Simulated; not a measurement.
## ZrB2 (P6/mmm): pressure against volume, fitted and tested on a withheld row

System: ZrB2 (P6/mmm), 2 B and 1 Zr in the cell. From the study “Phonons of ZrB2 (P6/mmm) against volume”.

Method: DFT PBEsol, scalar-relativistic, plane waves, PAW; PAW set soft_1. Settings shared by all rows: cutoff 420 eV, 15×15×12 k-mesh. The PAW files were made for PBE; the program adapts parts of them to the functional of the run, but their partial waves stay those of PBE, an approximation that was not tested in this session. Only the zone centre was solved, so an instability at another wavevector cannot show here.

Each row is one cell with its response, relaxed at fixed volume as far as symmetry leaves anything free; energies are extrapolated to zero smearing, and E0 is that at rest; shape and atoms are relaxed in each cell where symmetry leaves them free; all runs use 15×15×12 k points and Methfessel-Paxton smearing of 0.2 eV.

The table, with one value held back:

```tsv
volume (Å³/atom)	pressure (GPa)
9.0692	32.35
9.2707	24.53
9.4723	17.46
9.6738	11.05
9.8753	5.25
9.9761	2.56
10.077	0.00
10.278	-4.76
10.48	?
10.681	-12.97
```

Q: Choose a law, fit it, and give the withheld pressure (volume = 10.48 Å³/atom).

**Law.** The bulk modulus is B = −dP/d ln V, and it changes with volume, so the pressure is fitted as a parabola in u = ln(V/9.9761). In symbols, P = c0 + c1 u + c2 u², with pressure in GPa.

**Fit.** Least squares on 9 rows gives c0 = 2.5329, c1 = -262.124 and c2 = 524.411.

```tsv
volume (Å³/atom)	u	computed	fit	computed − fit
9.0692	-0.095308	32.35	32.279	0.071
9.2707	-0.073333	24.53	24.575	-0.045
9.4723	-0.05182	17.46	17.525	-0.065
9.6738	-0.030771	11.05	11.095	-0.045
9.8753	-0.010156	5.25	5.249	0.001
9.9761	0	2.56	2.533	0.027
10.077	0.010063	0.00	-0.052	0.052
10.278	0.029813	-4.76	-4.816	0.056
10.681	0.068274	-12.97	-12.919	-0.051
```

At V = 9.9761, where u = 0, the slope gives B = −dP/d ln V = 262 GPa. The fit crosses zero pressure at u = 0.00986, V = 10.07 Å³/atom.

**Prediction.** At volume = 10.48 Å³/atom, u = 0.049276, so the law predicts -9.110 GPa. The computed value is -9.07 GPa, 0.040 above the prediction (0.4 % of it). The row lies between fitted rows, so this is an interpolation. The miss is about equal to the rms residual of the fit, 0.050.

Measured cost of this study's runs, whether or not they are used above (PBEsol, ZrB2, 3 atoms, k-mesh 15×15×12, cutoff 420 eV), all on 4 threads of Intel Xeon at 2.60GHz (Ice Lake), shared host:

| run | runs | wall time |
| --- | --- | --- |
| cell relaxation | 11 | 3.2 to 7 s each |
| DFPT phonons | 10 | 14 to 16 s each |

[Logs are printed without paths, hosts, clocks, repeated set-up lines and the standing remarks that a program may print on its own settings, such as how far it seeks lower states.]

[Hosts, paths, dates, database ids (printed as entryN), source tags and the programs' standing remarks are cut or masked in the printed files.]
